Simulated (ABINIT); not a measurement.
# A GW chain in ABINIT: WS2 (Tungstenite), part 3 of 3

Aim: the G0W0 gap of WS2 (Tungstenite) on LDA, step by step.

ABINIT 10.8.3; LDA and many-body steps on it, plane waves. Known limits of the many-body steps: not at the basis limit; no spin-orbit coupling.

So far. Step 4 (Empty states on the mesh, 4×4×4 mesh, 649 bands): On this mesh the gap is 1.296 eV. The earlier step found 1.096 eV, so this mesh misses an edge. Step 5 (Screening, 4×4×4 mesh, 445 bands, screening to 292.8 eV): Local fields lower ε∞ by 14 %.

## 6. Self-energy, 4×4×4 mesh, 445 bands, screening to 292.8 eV

The self-energy is evaluated for the states that the input lists, and the levels follow from it, in one-shot runs by the linearised quasiparticle equation.

This step: G0W0 on LDA, plane waves, norm-conserving pseudopotentials.

Input file run.abi:

```
acell 3*1.0 Angstrom
rprim 
  1.579000000014 0.911636075086 6.163333333296
  -1.579000000014 0.911636075086 6.163333333296
  0.000000000000 -1.823272150090 6.163333333308
ntypat 2
znucl 74 16
natom 3
typat 1 2 2
xred 
  0.000000000000 0.000000000000 0.000000000000
  0.249700000000 0.249700000000 0.249700000000
  0.419000000000 0.419000000000 0.419000000000
pp_dirpath "pseudos"
pseudos "W.upf, S.upf"
ecut 29
ngkpt 4 4 4
nshiftk 1
shiftk 0 0 0
kptopt 1
chksymbreak 0
istwfk *1
occopt 1
irdwfk 1
optdriver 4
nband 445
gwcalctyp 0
ecutsigx 29
symsigma 1
nkptgw 5
kptgw 
  0.5000000000 0.5000000000 0.5000000000
  0.2500000000 0.0000000000 0.0000000000
  0.0000000000 0.0000000000 0.0000000000
  0.5000000000 0.0000000000 0.0000000000
  0.5000000000 0.5000000000 0.0000000000
bdgw 
  11 15
  12 15
  12 15
  12 15
  12 15
ecuteps 10.76
irdscr 1
ppmodel 1
indata_prefix "in"
outdata_prefix "out"
tmpdata_prefix "tmp"
```

Run with:

```
> OMP_NUM_THREADS=1 mpirun -n 4 abinit run.abi > log
```

Numbers of over 12 decimals in the logs are rounded to 6 here.

The program printed:

```text
.Version 10.8.3 of ABINIT. v10.8.2 released Aug 2026.

 Symmetries : space group R3 m (#160); Bravais hR (rhombohedral)
[... echo of the input left out ...]
== DATASET  1 ==================================================================
-   mpi_nproc: 4, omp_nthreads: 1 (-1 if OMP is not activated)

--- !DatasetInfo
iteration_state: {dtset: 1, }
dimensions: {natom: 3, nkpt: 13, mband: 445, nsppol: 1, nspinor: 1, nspden: 1, mpw: 2699, }
cutoff_energies: {ecut:  29.0, pawecutdg:  -1.0, }
electrons: {nelect:   2.60000000E+01, charge:   0.00000000E+00, occopt:   1.00000000E+00, tsmear:   1.00000000E-02, }

 SIGMA: Calculation of the GW corrections

 Based on a program developped by R.W. Godby, V. Olevano, G. Onida, and L. Reining.
 Incorporated in ABINIT by V. Olevano, G.-M. Rignanese, and M. Torrent.
.Using double precision arithmetic ; gwpc =  8

[... cell and pseudopotentials left out ...]
--------------------------------------------------------------------------------

 ==== K-mesh for the wavefunctions ====
 Number of points in the irreducible wedge :    13
[... list of points left out ...]
 Together with  6 symmetry operations and time-reversal symmetry
 yields    64 points in the full Brillouin Zone.

 ==== Q-mesh for screening function ====
 Number of points in the irreducible wedge :    13
[... list of points left out ...]
 Together with  6 symmetry operations and time-reversal symmetry
 yields    64 points in the full Brillouin Zone.

 vcoul_init : cutoff-mode = AUXILIARY_FUNCTION
 q-points for optical limit:   1
     1)      0.000010    0.000020    0.000030
 setmesh: FFT mesh size selected  =    60x   60x   60
          total number of points  =       216000

 Number of electrons calculated from density =   26.0000; Expected =   26.0000
 average of density, n =  0.072378
 r_s =    1.4886
 omega_plasma =   25.9513 [eV]

 === KS Band Gaps ===
  >>>> For spin  1
   Minimum direct gap =   2.2809 [eV], located at k-point      :   0.5000  0.5000  0.5000
   Fundamental gap    =   1.2960 [eV], Top of valence bands at :   0.5000  0.5000  0.5000
                                       Bottom of conduction at :   0.2500  0.0000  0.0000
 SIGMA fundamental parameters:
 PLASMON POLE MODEL  1
 number of plane-waves for SigmaX                 2699
 number of plane-waves for SigmaC and W            611
 number of plane-waves for wavefunctions          2699
 number of bands                                   445
 number of independent spin polarizations            1
 number of spinorial components                      1
 number of k-points in IBZ                          13
 number of q-points in IBZ                          13
 number of symmetry operations                       6
 number of k-points in BZ                           64
 number of q-points in BZ                           64
 number of frequencies for dSigma/dE                 9
 frequency step for dSigma/dE [eV]                0.25
 number of omega for Sigma on real axis              0
 max omega for Sigma on real axis  [eV]           0.00
 zcut for avoiding poles [eV]                     0.10

 EPSILON^-1 parameters (SCR file):
 dimension of the eps^-1 matrix on file            611
 dimension of the eps^-1 matrix used               611
 number of plane-waves for wavefunctions          2699
 number of bands                                   445
 number of q-points in IBZ                          13
 number of frequencies                               2
 number of real frequencies                          1
 number of imag frequencies                          1

 matrix elements of self-energy operator (all in [eV])

 Perturbative Calculation

--- !SelfEnergy_ee
iteration_state: {dtset: 1, }
kpoint     : [   0.500,    0.500,    0.500, ]
spin       : 1
KS_gap     :    2.281
QP_gap     :    2.826
Delta_QP_KS:    0.545
data: !SigmaeeData |
     Band     E0 <VxcDFT>   SigX SigC(E0)      Z dSigC/dE  Sig(E)    E-E0       E
       11   7.055 -15.514 -17.620   1.317   0.781  -0.281 -16.130  -0.615   6.439
       12   7.055 -15.514 -17.620   1.317   0.781  -0.281 -16.130  -0.615   6.439
       13   9.318 -15.611 -16.370   0.193   0.781  -0.280 -16.053  -0.443   8.876
       14  11.599 -15.140 -10.508  -4.500   0.783  -0.278 -15.037   0.103  11.702
       15  11.599 -15.140 -10.508  -4.500   0.783  -0.278 -15.037   0.103  11.702

--- !SelfEnergy_ee
iteration_state: {dtset: 1, }
kpoint     : [   0.250,    0.000,    0.000, ]
spin       : 1
KS_gap     :    2.911
QP_gap     :    3.576
Delta_QP_KS:    0.664
data: !SigmaeeData |
     Band     E0 <VxcDFT>   SigX SigC(E0)      Z dSigC/dE  Sig(E)    E-E0       E
       12   7.406 -13.781 -16.480   1.596   0.779  -0.284 -14.641  -0.860   6.546
       13   7.703 -14.735 -16.447   1.050   0.782  -0.279 -15.252  -0.518   7.185
       14  10.614 -14.540 -10.195  -4.160   0.790  -0.266 -14.393   0.146  10.761
       15  11.311 -15.701 -11.082  -4.425   0.781  -0.281 -15.550   0.151  11.462

--- !SelfEnergy_ee
iteration_state: {dtset: 1, }
kpoint     : [   0.000,    0.000,    0.000, ]
spin       : 1
KS_gap     :    3.409
QP_gap     :    4.025
Delta_QP_KS:    0.616
data: !SigmaeeData |
     Band     E0 <VxcDFT>   SigX SigC(E0)      Z dSigC/dE  Sig(E)    E-E0       E
       12   7.773 -13.759 -16.448   1.535   0.779  -0.283 -14.658  -0.899   6.874
[...]
--- !SelfEnergy_ee
iteration_state: {dtset: 1, }
kpoint     : [   0.500,    0.000,    0.000, ]
spin       : 1
KS_gap     :    3.973
QP_gap     :    5.044
Delta_QP_KS:    1.071
data: !SigmaeeData |
     Band     E0 <VxcDFT>   SigX SigC(E0)      Z dSigC/dE  Sig(E)    E-E0       E
[...]
15  11.856 -16.054 -10.684  -4.926   0.781  -0.281 -15.708   0.346  12.202

--- !SelfEnergy_ee
iteration_state: {dtset: 1, }
kpoint     : [   0.500,    0.500,    0.000, ]
spin       : 1
KS_gap     :    3.739
QP_gap     :    4.859
Delta_QP_KS:    1.121
data: !SigmaeeData |
     Band     E0 <VxcDFT>   SigX SigC(E0)      Z dSigC/dE  Sig(E)    E-E0       E
       12   7.327 -13.855 -16.754   1.714   0.779  -0.284 -14.778  -0.924   6.404
       13   7.785 -13.936 -15.904   1.147   0.788  -0.269 -14.583  -0.647   7.138
       14  11.524 -17.610 -11.991  -5.011   0.778  -0.285 -17.136   0.474  11.997
       15  11.970 -16.125 -10.683  -5.005   0.781  -0.281 -15.784   0.341  12.311

== END DATASET(S) ==============================================================
================================================================================

 -outvars: echo values of variables after computation  --------
           etotal      0.0000000000E+00
            nband         445
             nkpt          13
          spgroup         160
 [... the other variables as echoed above ...]

 Calculation completed.
```

It took 16 min on 4 MPI ranks of Arm Neoverse V1, shared host; peak memory 12 GiB; 65 min of CPU time.

This step gave:

* G0W0 gap on the mesh: 1.885 eV
* starting gap on the mesh: 1.296 eV
* k of the valence top: 0.5, 0.5, 0.5
* k of the conduction bottom: 0.25, 0, 0
* Z at the valence top: 0.781
* Z at the conduction bottom: 0.79
* least direct G0W0 gap on the computed points: 2.826 eV

The gap on the mesh goes from 1.30 eV to 1.88 eV, a correction of +0.59 eV. The start differs from the 1.10 eV found before because the two sample other k points.

Limits: finite bands, cutoff and mesh; no spin-orbit coupling. v1 is the top filled band, c1 the lowest empty one. Levels before and after the correction, in eV, zero at the valence-band top of each column:

```
           conduction bottom  valence top
Kohn-Sham               1.30         0.00
     G0W0               1.89         0.00
```

|  | level | energy (eV) |
| --- | --- | --- |
| Kohn-Sham | (0.5 0.5 0.5) v3-v2 | -2.264 |
| Kohn-Sham | (0.5 0.5 0.5) v1 | 0.000 |
| Kohn-Sham | (0.5 0.5 0.5) c1-c2 | 2.281 |
| Kohn-Sham | (0.25 0 0) v2 | -1.913 |
| Kohn-Sham | (0.25 0 0) v1 | -1.615 |
| Kohn-Sham | (0.25 0 0) c1 | 1.296 |
| Kohn-Sham | (0.25 0 0) c2 | 1.993 |
| G0W0 | (0.5 0.5 0.5) v3-v2 | -2.437 |
| G0W0 | (0.5 0.5 0.5) v1 | 0.000 |
| G0W0 | (0.5 0.5 0.5) c1-c2 | 2.826 |
| G0W0 | (0.25 0 0) v2 | -2.330 |
| G0W0 | (0.25 0 0) v1 | -1.691 |
| G0W0 | (0.25 0 0) c1 | 1.885 |
| G0W0 | (0.25 0 0) c2 | 2.586 |

## 7. Where the time went

Times are wall times on 4 MPI ranks of Arm Neoverse V1, shared host, good to a factor of about two.

| step | time | share | memory (GiB) |
| --- | --- | --- | --- |
| ground state | 85 s | 3 % | 0.49 |
| bands along the symmetry lines | 33 s | 1 % | 0.36 |
| empty states on the mesh | 97 s | 3 % | 1.9 |
| screening | 34 min | 63 % | 11 |
| self-energy | 16 min | 30 % | 12 |

## 8. Summary of results

```json
{"LDA gap": "0.94 eV, indirect", "G0W0 gap on the mesh": "1.88 eV", "G0W0 gap over the zone (rigid shift)": "1.53 eV", "GW settings": "4×4×4 mesh, 445 bands, screening to 292.8 eV, Godby-Needs plasmon pole", "known limits": "not at the basis limit; no spin-orbit coupling"}
```

What this shows: G0W0 moves the gap on the mesh from 1.30 eV to 1.88 eV (+0.59 eV), with Z of 0.78 and 0.79 at the edges. The mesh misses the band edges by 0.35 eV in all; a rigid shift gives 1.53 eV for the zone. Local fields lower the RPA ε∞ on this mesh from 12.00 to 10.28. The dearest step here is «screening». Bands and cutoff are finite, so the gap is not at the basis limit. The miss can reach some tenths of an eV and take either sign; the mesh is an error of its own. A denser mesh or path gives a starting gap of 0.94 eV: the GW mesh misses a band edge, so its gaps are not the fundamental one. The many-body steps are scalar-relativistic: spin-orbit coupling is not in them.

[Paths, hosts, dates, memory and timing lines, banners, echoed tables and standing remarks are left out of the program output.]

[Logs are printed without paths, hosts, clocks, repeated set-up lines and the standing remarks that a program may print on its own settings, such as how far it seeks lower states.]

[Runs of the session that timed out or met a known fault of the program may be left out.]

[Hosts, paths, dates, database ids (printed as entryN), source tags and the programs' standing remarks are cut or masked in the printed files.]

[G0W0 gaps are taken among the corrected bands and points alone; a level outside them can change the order at an edge.]

[Where the unnamed code stands beside ABINIT at settings called matched, ABINIT's density can come from a denser mesh and the files from another edition; pairs whose starting gaps differed by over 0.03 eV were left out, so agreement reads better than it is.]
